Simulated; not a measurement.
## Tuning the hybrid under G0W0: GeS (Pnma)

How do the start's gap and the G0W0 gap of GeS (Pnma) follow the exact-exchange fraction?

Calculated with an electronic-structure code; G0W0 on a series of starts, plane waves, PAW.

**What was measured.**

- Gap 1.78 eV: optical gap: neutral exciton X, direct transition at Gamma, polarized along armchair; exciton binding not added; photoluminescence and reflectance contrast; 5 K; bulk crystal (“Anisotropic Optical and Vibrational Properties of GeS”, 2021, pmc:8624986).

- Gap 1.778 eV: optical gap: free neutral exciton (X) energy extrapolated to 0 K, armchair polarized, from PL; temperature-dependent photoluminescence, O'Donnell fit; 0 K; bulk crystal (about 50 nm thick flake encapsulated in h-BN) (“Optical properties of orthorhombic germanium sulfide: Unveiling the Anisotropic Nature of Wannier Exciton”, 2023, arxiv:2305.00174).

This is a report of a sequence of runs, with most program output left out.

**1. The starting structure**

Symmetry: Pnma, No. 62, orthorhombic system. The conventional cell has a = 10.481 Å, b = 3.646 Å, c = 4.299 Å, α = 90.00°, β = 90.00°, γ = 90.00°. Nearest to Ge lie 3 S at 2.44 to 2.45 Å. Nearest to S lie 3 Ge at 2.44 to 2.45 Å. Farther neighbours and most contacts between anions are not listed.

The cell and positions come from the Crystallography Open Database and are kept as given unless a step says otherwise.

**2. Start PBE**

Now the one-shot GW correction: screening in the RPA, then the self-energy of the levels asked for. This step takes PAW set soft_1 files.

This step: G0W0 on PBE, plane waves, PAW; PAW set soft_1.

input.yaml

```yaml
crystal:
  lattice:
    - [10.481, 0.0, 0.0]
    - [0.0, 3.646, 0.0]
    - [0.0, 0.0, 4.299]
  atoms:
    - { symbol: Ge, position: [0.1221, 0.25, 0.1277] }
    - { symbol: Ge, position: [0.3779, 0.75, 0.6277] }
    - { symbol: Ge, position: [0.6221, 0.25, 0.3723] }
    - { symbol: Ge, position: [0.8779, 0.75, 0.8723] }
    - { symbol: S, position: [0.8495, 0.25, 0.5023] }
    - { symbol: S, position: [0.6505, 0.75, 0.0023] }
    - { symbol: S, position: [0.3495, 0.25, 0.9977] }
    - { symbol: S, position: [0.1505, 0.75, 0.4977] }
kpoints:
  mp_grid: { grid: [2, 4, 4] }
hamiltonian:
  xc: pbe
  pseudopotentials: { kind: paw, paw: { folder: soft_1 } }
scf:
  occupations: { method: fixed }
gw:
  n_empty_bands: 685
  ecut_chi: 150.0
  qp_bands: [v2, c2]
  qp_kpoints: band_edges
  screening: { model: contour_deformation }
```

Started as:

```
dft run input.yaml --threads 3 --pin off --max-ram 92160MiB --backend cuda --events-out ev --progress --plain --runs-dir out --devices 1 --max-vram 13GiB
```

Elapsed: 76 s, on 1 × NVIDIA H100 80GB HBM3 (shared by 6 runs) with 3 threads of AMD EPYC 7R13 (Zen 3), shared host; peak memory 3.1 GiB; 2.4 min of CPU time.

This step gave:

```yaml
bands_summed: 725
rpa_eps_infinity_on_this_mesh_eigenvalues: 11.05, 11.58, 16.03
plane_waves_in_the_screening_matrix: 695
q_points_in_the_mesh: 32
g0w0_gap_on_the_mesh: 1.577 eV
k_of_the_valence_top: 0, 0, 0
k_of_the_conduction_bottom: 0, 0, 0
starting_gap_on_the_mesh: 1.126 eV
z_at_the_valence_top: 0.7475
z_at_the_conduction_bottom: 0.7742
least_direct_g0w0_gap_on_the_computed_points: 1.577 eV
```

The gap on the mesh goes from 1.13 eV to 1.58 eV, a correction of +0.45 eV. Between the two edge states, bare exchange in place of the xc potential would open the gap by 5.19 eV, and correlation takes back 4.74 eV.

**3. Start PBE with 10 % screened exact exchange**

The share of exact exchange in the start is moved, to follow start and result together. These starts are built on PBE, whatever the semilocal base run was.

This step: G0W0 on PBE, screened, (fraction 0.1, omega 0.2078 1/A), plane waves, PAW; PAW set soft_1.

input.yaml, as its differences from that of step 2:

```diff
@@ -17,3 +17,6 @@
 hamiltonian:
-  xc: pbe
+  xc:
+    exchange: pbe
+    correlation: pbe
+    exx: { coeff: 0.1, omega: 0.2078 }
   pseudopotentials: { kind: paw, paw: { folder: soft_1 } }
```

Elapsed: 2.7 min, on 1 × NVIDIA H100 80GB HBM3 (shared by 6 runs) with 3 threads; peak memory 3.5 GiB.

This step gave:

```
bands summed                                 : 725
RPA ε∞ on this mesh (eigenvalues)            : 9.993, 10.46, 13.67
plane waves in the screening matrix          : 695
q-points in the mesh                         : 32
G0W0 gap on the mesh                         : 1.681 eV
k of the valence top                         : 0, 0, 0
k of the conduction bottom                   : 0, 0, 0
starting gap on the mesh                     : 1.350 eV
Z at the valence top                         : 0.7590
Z at the conduction bottom                   : 0.7843
least direct G0W0 gap on the computed points : 1.681 eV
```

Against the run with 2×4×4 mesh, 685 empty bands, screening to 150 eV, PAW set soft_1 files on PBE, the gap moves by +0.10 eV, while the start moved by +0.22 eV.

**4. Start PBE with 15 % screened exact exchange**

This step: G0W0 on PBE, screened, (fraction 0.15, omega 0.2078 1/A), plane waves, PAW; PAW set soft_1.

input.yaml, as its differences from that of step 3:

```diff
@@ -20,3 +20,3 @@
     correlation: pbe
-    exx: { coeff: 0.1, omega: 0.2078 }
+    exx: { coeff: 0.15, omega: 0.2078 }
   pseudopotentials: { kind: paw, paw: { folder: soft_1 } }
```

It took 3.5 min on 1 × NVIDIA H100 80GB HBM3 (shared by 6 runs) with 3 threads; peak memory 3.5 GiB.

This step gave:

| Quantity | Value |
| --- | --- |
| bands summed | 725 |
| RPA ε∞ on this mesh (eigenvalues) | 9.521, 9.963, 12.71 |
| plane waves in the screening matrix | 695 |
| G0W0 gap on the mesh | 1.733 eV |
| k of the valence top | 0, 0, 0 |
| k of the conduction bottom | 0, 0, 0 |
| starting gap on the mesh | 1.467 eV |
| least direct G0W0 gap on the computed points | 1.733 eV |

Against the run with 2×4×4 mesh, 685 empty bands, screening to 150 eV, PAW set soft_1 files on PBE with 10 % screened exact exchange, the gap moves by +0.05 eV, while the start moved by +0.12 eV.

**5. Start PBE with 30 % screened exact exchange**

This step: G0W0 on PBE, screened, (fraction 0.3, omega 0.2078 1/A), plane waves, PAW; PAW set soft_1.

input.yaml, as its differences from that of step 4:

```diff
@@ -20,3 +20,3 @@
     correlation: pbe
-    exx: { coeff: 0.15, omega: 0.2078 }
+    exx: { coeff: 0.3, omega: 0.2078 }
   pseudopotentials: { kind: paw, paw: { folder: soft_1 } }
```

It took 3.2 min on 1 × NVIDIA H100 80GB HBM3 (shared by 6 runs) with 3 threads; peak memory 3.5 GiB.

This step gave:

| Quantity | Value |
| --- | --- |
| bands summed | 725 |
| RPA ε∞ on this mesh (eigenvalues) | 8.302, 8.706, 10.45 |
| plane waves in the screening matrix | 695 |
| G0W0 gap on the mesh | 1.890 eV |
| k of the valence top | 0, 0, 0 |
| k of the conduction bottom | 0, 0, 0 |
| starting gap on the mesh | 1.833 eV |
| least direct G0W0 gap on the computed points | 1.890 eV |

Against the run with 2×4×4 mesh, 685 empty bands, screening to 150 eV, PAW set soft_1 files on PBE with 15 % screened exact exchange, the gap moves by +0.16 eV, while the start moved by +0.37 eV.

**6. Start PBE with 50 % screened exact exchange**

This step: G0W0 on PBE, screened, (fraction 0.5, omega 0.2078 1/A), plane waves, PAW; PAW set soft_1.

input.yaml, as its differences from that of step 5:

```diff
@@ -20,3 +20,3 @@
     correlation: pbe
-    exx: { coeff: 0.3, omega: 0.2078 }
+    exx: { coeff: 0.5, omega: 0.2078 }
   pseudopotentials: { kind: paw, paw: { folder: soft_1 } }
```

The job ended after 2.9 min (1 × NVIDIA H100 80GB HBM3 (shared by 6 runs) with 3 threads; peak memory 3.3 GiB).

Numbers from this step:

| Property | Result |
| --- | --- |
| bands summed | 725 |
| RPA ε∞ on this mesh (eigenvalues) | 7.041, 7.416, 8.387 |
| plane waves in the screening matrix | 695 |
| G0W0 gap on the mesh | 2.098 eV |
| k of the valence top | 0, 0, 0 |
| k of the conduction bottom | 0, 0, 0 |
| starting gap on the mesh | 2.334 eV |
| least direct G0W0 gap on the computed points | 2.098 eV |

Against the run with 2×4×4 mesh, 685 empty bands, screening to 150 eV, PAW set soft_1 files on PBE with 30 % screened exact exchange, the gap moves by +0.21 eV, while the start moved by +0.50 eV.

**7. Start PBE with 75 % screened exact exchange**

This step: G0W0 on PBE, screened, (fraction 0.75, omega 0.2078 1/A), plane waves, PAW; PAW set soft_1.

input.yaml, as its differences from that of step 6:

```diff
@@ -20,3 +20,3 @@
     correlation: pbe
-    exx: { coeff: 0.5, omega: 0.2078 }
+    exx: { coeff: 0.75, omega: 0.2078 }
   pseudopotentials: { kind: paw, paw: { folder: soft_1 } }
```

It took 2.8 min on 1 × NVIDIA H100 80GB HBM3 (shared by 6 runs) with 3 threads; peak memory 3.4 GiB; 3.7 min of CPU time.

Numbers from this step:

| Quantity | Value |
| --- | --- |
| bands summed | 725 |
| RPA ε∞ on this mesh (eigenvalues) | 5.882, 6.225, 6.698 |
| plane waves in the screening matrix | 695 |
| G0W0 gap on the mesh | 2.360 eV |
| k of the valence top | 0, 0, 0 |
| k of the conduction bottom | 0, 0, 0 |
| starting gap on the mesh | 2.925 eV |
| least direct G0W0 gap on the computed points | 2.360 eV |

Against the run with 2×4×4 mesh, 685 empty bands, screening to 150 eV, PAW set soft_1 files on PBE with 50 % screened exact exchange, the gap moves by +0.26 eV, while the start moved by +0.59 eV.

**8. The series**

All with 2×4×4 mesh, 685 empty bands, screening to 150 eV, PAW set soft_1 files. The hybrids mix exact exchange into PBE, at short range alone; the row at zero is PBE. Times are wall times on 1 × NVIDIA H100 80GB HBM3 (shared by 6 runs) with 3 threads of AMD EPYC 7R13 (Zen 3), shared host, good to a factor of about two.

```csv
exact-exchange fraction,starting gap (eV),G0W0 gap (eV),shift (eV),mean RPA ε∞,time
0,1.13,1.58,+0.45,12.89,76 s
0.1,1.35,1.68,+0.33,11.37,2.7 min
0.15,1.47,1.73,+0.27,10.73,3.5 min
0.3,1.83,1.89,+0.06,9.15,3.2 min
0.5,2.33,2.10,−0.24,7.61,2.9 min
0.75,2.92,2.36,−0.57,6.27,2.8 min
```

The parts of the quasiparticle energy at the two band edges (eV; QP = start + Σx + Σc − Vxc):

```csv
run,edge,start,Σx,Σc,Vxc,Z,QP
PBE,valence top,7.55,-17.00,1.08,-15.47,0.75,7.10
PBE,conduction bottom,8.68,-8.51,-3.66,-12.17,0.77,8.68
PBE with 75 % screened exact exchange,valence top,6.41,-16.98,0.93,-16.42,0.82,6.78
PBE with 75 % screened exact exchange,conduction bottom,9.48,-7.69,-3.48,-10.83,0.84,9.14
```

For a hybrid start, Vxc holds its share of exact exchange. Where G0W0 reorders the edges (PBE with 75 % screened exact exchange), the two states listed lie further apart at the start than the starting gap.

**9. Summary of results**

```
PBE                                   : start 1.13 eV, G0W0 1.58 eV
PBE with 10 % screened exact exchange : start 1.35 eV, G0W0 1.68 eV
PBE with 15 % screened exact exchange : start 1.47 eV, G0W0 1.73 eV
PBE with 30 % screened exact exchange : start 1.83 eV, G0W0 1.89 eV
PBE with 50 % screened exact exchange : start 2.33 eV, G0W0 2.10 eV
PBE with 75 % screened exact exchange : start 2.92 eV, G0W0 2.36 eV
known limits                          : not at the basis limit; no spin-orbit coupling; coarse k mesh
```

What this shows: From 0 to 0.75 the starting gap changes by +1.80 eV and the G0W0 gap by +0.78 eV, while the mean ε∞ goes from 12.89 to 6.27. Against experiment, by G0W0@PBE: the direct gap of 1.58 eV lies −0.20 eV from the measured 1.78 eV (exciton, 5 K, 2021); the direct gap of 1.58 eV lies −0.20 eV from the measured 1.778 eV (exciton, 0 K, encapsulated, 2023). An exciton line or allowed optical edge lies below the quasiparticle gap by the binding energy; a forbidden edge can push the onset above it. The fundamental gap at the top of the series is 2.36 eV. These are gaps on a coarse mesh. The calculation has static nuclei and no excitons; a measured gap holds zero-point and thermal motion, which mostly lowers it. Bands and cutoff are finite, so the gap is not at the basis limit. The miss can reach some tenths of an eV and take either sign; the mesh is an error of its own. The 2×4×4 mesh is coarse for this cell (its supercell is 15 Å along the shortest edge). The RPA ε∞ on it, from the PBE start, is 11.05, 11.58 and 16.03; such meshes misread the long-range screening, most where the gap is narrow. The many-body steps are scalar-relativistic: spin-orbit coupling is not in them.

[Paths, hosts, dates, memory and timing lines, banners, echoed tables and standing remarks are left out of the program output.]

[Logs are printed without paths, hosts, clocks, repeated set-up lines and the standing remarks that a program may print on its own settings, such as how far it seeks lower states.]

[Runs of the session that timed out or met a known fault of the program may be left out.]

[Cells called generated may have been cut or substituted from an entry of the Crystallography Open Database or the Materials Project.]

[Hosts, paths, dates, database ids (printed as entryN), source tags and the programs' standing remarks are cut or masked in the printed files.]
